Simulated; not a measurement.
# SiC (P6_3mc): Pt_Si, q = −1, part 2 of 2

Wanted: the geometry of Pt_Si at charge −1 in SiC (P6_3mc), and the states that it brings. We take a cell of 108 host atoms with 1 Si taken out and 1 Pt put in.

Plane-wave PAW DFT, r2SCAN; relaxation and single points of a defect supercell at fixed charge in a uniform background.

So far: The structure; Geometry, r2SCAN.

### 3. Levels and charges at this geometry

Level of this step: plane-wave PAW DFT, r2SCAN; single point of a charged defect supercell on the structure relaxed with r2SCAN; PAW set soft_1.

Defect states can disperse in a cell of this size, so the energy is taken again at a 2×2×2 shifted mesh, on the relaxed structure. This run also reports how far each state near the gap is spread, and the spin density at the nuclei.

The sampling is now a 2×2×2 shifted mesh.

File qm1_M1.point/input.yaml:

```yaml
crystal:
  checkpoint: "../qm1_M1.relax.run"
  host: checkpoint
total_charge: -1
basis:
  ecutwfc: 500
  xc_grid: 2
hamiltonian:
  xc: r2scan
  pseudopotentials: { kind: paw, paw: { folder: soft_1 } }
kpoints:
  mp_grid: { grid: [2, 2, 2], shift: [0.5, 0.5, 0.5] }
magnetization:
  spin_polarized: true
  initial_magnetization: 1
  spin_locking: { lock_magnetization: hard }
scf:
  occupations: { method: fermi_dirac, width: 0.01 }
  max_iter: 80
output:
  forces: true
  eigenvalues: true
  charged_corrections:
    epsilon: [7.09, 7.09, 7.35]
    static_epsilon: [10.43, 10.43, 10.95]
    defect_position: [0.666667, 0.666667, 0.499722]
  eigenstates: { localisation: true }
  populations: true
  efg: {}
checkpoint:
  read: "../qm1_M1.relax.run"
  write: "../qm1_M1.point.run"
  compress: false
  write_wavefunctions: false
  write_every: 100000
```

Started as:

```
$ dft run input.yaml --threads 4 --pin off --max-ram 15073MiB --backend cpu --events-out ev --progress --plain --runs-dir out
```

Numbers of over 12 decimals in the logs are rounded to 6 here.

Output:

```text
[...]
crystal.checkpoint: the structure is that of <dir>, a `relax` run, at its step 7: its result, under r2scan at a charge of -1 e; 108 atoms read, 0 with a starting moment; crystal.structure_sha256 for this input is
Pt: output.efg is read without spin–orbit coupling, which moves field gradients at and beside such atoms by some per cent and up to a factor of two; PAW files take it under magnetization.noncollinear and magnetization.spin_orbit
[...]
Crystal: 108 atoms, lattice volume = 1116.095 Å³
Basis set: ecut = 500 eV, 28399 PW (Γ), exchange–correlation on 144×144×240 points (8 copies of the dense FFT grid, shifted against one another)
Bands: 332, of which v1, the nominal top of the filled ones, is band 224 counted from 1 (223 counted from 0)
Symmetry: 1 space group operations
[...]
k-points: 4 of 8 (time reversal used)
[...]
Stability of the state it starts from, as read at its close in the collinear treatment: not read, because the mixer in use, unlike msr1, does not test its closes by its own steps (another_mixer); its run was given moments
Starting moments: Σ|m| = 1 μB on 108 of 108 sites; this step starts from the density that it was given
[...]
SCF iter  13: F=-60014.668701 eV  HF=-60014.668701 eV  |F-HF|=8.59e-10  |Δ(HF+E_count)|=   8.26e-9  Δρ=4.23e-7 (↑3.52e-7 ↓4.23e-7)  dr2=4.84e-9  dr2_τ=3.54e-11  dr2_m=2.09e-10  M=1.000 μB ∫|m|=2.076 μB  ethr=3.15e-12  ⟨swp⟩=4.1  Hψ=7032  notcnv=0
SCF 1 converged in 13 iterations: F = -60014.668701 eV  dr2 = 4.84e-9
[...]
this state was not tested for a lower state beside it, because the mixer in use, unlike msr1, does not test its closes by its own steps (another_mixer; see scf.mixing.algorithm and scf.lower_state_search)
SCF converged after 13 iterations
Magnetization: 1.0000 μB (224.0000 up, 223.0000 down)
Absolute magnetization: 2.1046 μB (∫|ρ↑−ρ↓|, with the PAW one-centre terms)
[...]
Per-site moments (μB) at R_I (Å): [(-2.249586912107121e-6, 0.776130), (-0.00020309, 0.774814), (0.000112458, 0.775449), [... 105 left out ...]
Free energy (F): -60014.668701 eV
[...]
Internal energy: -60014.668699 eV  (E = F + TS)
E sigma→0 (E₀):  -60014.668700 eV
Entropy (-TS):   -0.000002 eV (-0.000 meV/atom)
Fermi energy:    11.308321 (↑ 11.249259, ↓ 11.314249) eV
[...]
--- Forces (eV/Å), atoms counted from 1 ---
  atom   1  Si     0.05670327    -0.02656107     0.04953654
  atom   2  Si    -0.01628718     0.00869630     0.01254652
  [... 26 atoms left out ...]
  atom  29  Si     0.02373094    -0.06258777     0.07138489
  [... 29 atoms left out ...]
  atom  59  C      0.73644817     0.10949509     0.55157917
  [... 2 atoms left out ...]
  atom  62  Si     0.05940087    -0.00062021     0.00343163
  [... 2 atoms left out ...]
  atom  65  Si     0.07435614     0.24754790     0.07169663
  [... 5 atoms left out ...]
  atom  71  C     -0.39440670     0.16963144    -0.14077678
  [... 5 atoms left out ...]
  atom  77  Si    -0.16079990    -0.19726615     0.02569222
  [... 11 atoms left out ...]
  atom  89  Si     0.06717905     0.01914541     0.08931458
  [... 11 atoms left out ...]
  atom 101  Pt    -0.00478707     0.03508916    -0.24020356
  [... 2 atoms left out ...]
  atom 104  C     -0.07302301     0.20861671    -0.19581787
  [... 2 atoms left out ...]
  atom 107  C      0.30551169    -0.77193249     0.26429002
  [... 1 atom left out ...]
  max |Σ_I F_I| component: 7.77e-2 eV/Å
--- PAW observables at the nuclei: V_zz in 10²¹ V/m², potentials from the cell's mean, atoms counted from 1 ---
  [... 56 lines on atoms farther from the defect left out ...]
  atom  29  Si V_zz =    -1.090195   η = 0.3313   by run symmetry: allowed
            electrostatic potential = -1361.936746 V   contact ρ = 12850.841794 e/Å³   contact ρ_s (e/Å³): all electrons -0.013980, valence -0.008579
  [... 58 lines on atoms farther from the defect left out ...]
  atom  59  C  V_zz =    +1.428064   η = 0.2291   by run symmetry: allowed
[...]
atom  62  Si V_zz =    -1.425708   η = 0.5338   by run symmetry: allowed
[...]
atom  65  Si V_zz =    -1.066372   η = 0.2801   by run symmetry: allowed
[...]
atom  71  C  V_zz =    +2.025807   η = 0.0239   by run symmetry: allowed
[...]
atom  77  Si V_zz =    -1.041794   η = 0.4797   by run symmetry: allowed
[...]
atom  89  Si V_zz =    -1.027075   η = 0.2406   by run symmetry: allowed
[...]
atom 101  Pt V_zz =   +18.045299   η = 0.5319   by run symmetry: allowed
[...]
atom 104  C  V_zz =    +1.558451   η = 0.1022   by run symmetry: allowed
[...]
atom 107  C  V_zz =    +1.406240   η = 0.2634   by run symmetry: allowed
[...]
F Makov-Payne    = n/a  (the rows are of the electrons' constant alone; dft place-levels tells what screens the charge)
[...]
--- Band table (eV; the first three rows and the last of 8) ---
[...]
[... further k-points left out ...]
--- Löwdin populations: 108 sites ---
  site symbol       q [e]    m [muB]
     0     Si      2.9385     0.0000
     1     Si      2.9402    -0.0004
  [... 26 atoms left out ...]
    28     Si      2.9734     0.0114
  [... 29 atoms left out ...]
    58      C      4.9423    -0.2270
  [... 2 atoms left out ...]
    61     Si      2.9482    -0.0001
  [... 2 atoms left out ...]
    64     Si      2.9638     0.0097
  [... 5 atoms left out ...]
    70      C      4.8933     0.2104
  [... 5 atoms left out ...]
    76     Si      2.9700    -0.0110
  [... 11 atoms left out ...]
    88     Si      2.9763     0.0100
  [... 11 atoms left out ...]
   100     Pt     17.1590     0.2695
  [... 2 atoms left out ...]
   103      C      4.9570     0.2201
  [... 2 atoms left out ...]
   106      C      4.9469     0.2145
  [... 1 atom left out ...]
  spilling = 0.010310 (of n_electrons = 447.000000)
```

The job ended after 10 min (4 threads of Arm Neoverse V1, shared host; peak memory 9.4 GiB).

Under r2SCAN at a 2×2×2 shifted mesh the largest force component on this structure is 0.77 eV/Å, so it isn't at rest in these settings.

From eigenstates.tsv, first k-point; energies on the run's zero. The participation number counts the atoms that a state is spread over, of 108; bands count from 0.

| spin | band | energy (eV) | occupation | participation | largest share on | share |
| --- | --- | --- | --- | --- | --- | --- |
| down | 217 | 8.996 | 1.00 | 73.4 | Pt101 | 0.03 |
| down | 218 | 9.106 | 1.00 | 76.2 | C93 | 0.03 |
| down | 219 | 9.194 | 1.00 | 63.6 | Pt101 | 0.07 |
| down | 220 | 9.341 | 1.00 | 11.3 | Pt101 | 0.27 |
| down | 221 | 9.419 | 1.00 | 9.2 | Pt101 | 0.30 |
| down | 222 | 10.791 | 1.00 | 7.0 | Pt101 | 0.31 |
| down | 223 | 11.419 | 0.00 | 9.6 | Pt101 | 0.26 |
| down | 224 | 11.657 | 0.00 | 7.7 | Pt101 | 0.30 |
| down | 225 | 12.463 | 0.00 | 71.7 | Si76 | 0.03 |
| down | 226 | 12.529 | 0.00 | 64.3 | Si4 | 0.03 |
| down | 227 | 12.803 | 0.00 | 75.5 | Si87 | 0.03 |
| up | 218 | 9.093 | 1.00 | 75.1 | C93 | 0.03 |
| up | 219 | 9.177 | 1.00 | 57.2 | Pt101 | 0.08 |
| up | 220 | 9.276 | 1.00 | 14.3 | Pt101 | 0.24 |
| up | 221 | 9.375 | 1.00 | 11.2 | Pt101 | 0.27 |
| up | 222 | 10.776 | 1.00 | 8.0 | Pt101 | 0.29 |
| up | 223 | 10.862 | 1.00 | 8.6 | Pt101 | 0.28 |
| up | 224 | 11.417 | 0.00 | 7.8 | Pt101 | 0.30 |
| up | 225 | 12.455 | 0.00 | 71.8 | Si76 | 0.03 |
| up | 226 | 12.506 | 0.00 | 67.0 | Si4 | 0.03 |
| up | 227 | 12.798 | 0.00 | 76.6 | Si87 | 0.03 |
| up | 228 | 12.944 | 0.00 | 61.2 | Si15 | 0.03 |

Under r2SCAN at the first k-point of a 2×2×2 shifted mesh, the highest filled state is spin up, spread over 9 of 108 atoms, and the lowest empty one, 0.56 eV above it, is spin up, spread over 8 of 108 atoms.

Löwdin populations of the atoms near the centre, and their excess over far atoms of the same element, which can also hold differences between inequivalent host sites (the log counts sites from 0):

| atom | distance from the centre (Å) | electrons | excess |
| --- | --- | --- | --- |
| Pt101 | 0.05 | 17.159 | - |
| C71 | 2.05 | 4.893 | -0.089 |
| C104 | 2.06 | 4.957 | -0.025 |
| C59 | 2.07 | 4.942 | -0.040 |
| C107 | 2.09 | 4.947 | -0.035 |
| Si89 | 3.07 | 2.976 | 0.028 |
| Si29 | 3.08 | 2.973 | 0.025 |
| Si77 | 3.08 | 2.970 | 0.022 |

The largest moments in the atoms' spheres: Pt101 0.19, C104 0.10, C71 0.09, C107 0.09, C59 -0.09, C35 0.04 μB.

Contact couplings A = (2/3) μ0 ge μB gN μN ρs / (2S h), for each element's most abundant magnetic isotope:

| atom | isotope | distance from the centre (Å) | contact spin density (e/Å³) | A (MHz) |
| --- | --- | --- | --- | --- |
| Pt101 | 195Pt | 0.05 | -2.40 | -347.4 |
| C104 | 13C | 2.06 | 0.279 | 46.4 |
| C59 | 13C | 2.07 | -0.237 | -39.5 |
| C35 | 13C | 4.74 | 0.235 | 39.1 |
| Si53 | 29Si | 3.10 | 0.240 | -31.6 |
| Si89 | 29Si | 3.07 | 0.237 | -31.3 |
| C71 | 13C | 2.05 | 0.177 | 29.5 |
| Si51 | 29Si | 3.09 | 0.223 | -29.3 |
| C107 | 13C | 2.09 | 0.174 | 29.0 |
| Si50 | 29Si | 3.10 | -0.196 | 25.8 |

From the caveats of place-levels on the r2SCAN run of this state at a 2×2×2 shifted mesh, each cut to its opening words:

- charge −1 (1 μB): it parts from the run at its places by a charge that spreads by about 1.5 Å along one vector (1.4 Å or more is wide), by its potential at epsilon [7.09, 7.09, [...]
- charge −1 (1 μB): the host's ions (past the first shell or, of a walk that freed a part, those that it held) aren't shown at rest: they stand up to 0.033 Å off their sites, 0.58 [...]
- charge −1 (1 μB): flagged: stability check not made

### 4. Summary of results

```
charge                                                                 : −1
total moment                                                           : 1.00 μB, locked in the input
energy gained in the first finished relaxation of this state as set up : 4.77 eV, from the randomly displaced start
largest displacement from the ideal sites                              : 0.21 Å
neighbours of Pt101                                                    : C 2.05, C 2.06, C 2.06, C 2.10, Si 3.04, Si 3.05, Si 3.05, Si 3.06, Si 3.09, Si 3.09, Si 3.09, Si 3.11 Å
correction by place-levels, image charge and alignment (r2SCAN)        : -0.04 eV
move of Pt101 off its site                                             : 0.05 Å
highest filled state at the first k-point                              : spin up, spread over 9 of 108 atoms
lowest empty state at the first k-point                                : 0.56 eV above it, spin up, spread over 8 of 108 atoms
```

What this shows: At charge −1 the cell relaxes by 4.77 eV from its start (a figure that depends in part on that start) in its first finished relaxation; after the last one (r2SCAN) atoms stand up to 0.21 Å from the ideal sites; at the first k-point the highest filled state is spread over 9 of 108 atoms and the lowest empty one lies 0.56 eV above it. place-levels (r2SCAN) holds charge −1 at 1 μB, and puts (0/−1) at 1.60 eV above the valence top, with a gap of 2.37 eV. The energy fell by 4.773 eV from the randomly displaced start; against the sites as typed, C107 ends farthest off, by 0.21 Å, once the mean shift is taken out. Against a neutral run at the same places, place-levels reads the difference in charge as wide (1.45 Å where it is widest against the cell, wide from 1.39 Å); the carrier so read can be that of either run. What this leaves open: r2SCAN makes the gap too small and tends to spread out bound carriers; spin–orbit coupling, which can matter with heavy atoms, is left out; force components of up to 0.77 eV/Å remain in a run at the final settings.

[Logs are printed without paths, hosts, clocks, repeated set-up lines and the standing remarks that a program may print on its own settings, such as how far it seeks lower states.]

[Hosts, paths, dates, database ids (printed as entryN), source tags and the programs' standing remarks are cut or masked in the printed files.]

[A defect's name tells the site on which it was built; relaxed atoms can leave that site.]

[For some hosts the program warned that the k-mesh of the response run may be too coarse for force constants and the static dielectric constant; such warnings are not shown here.]
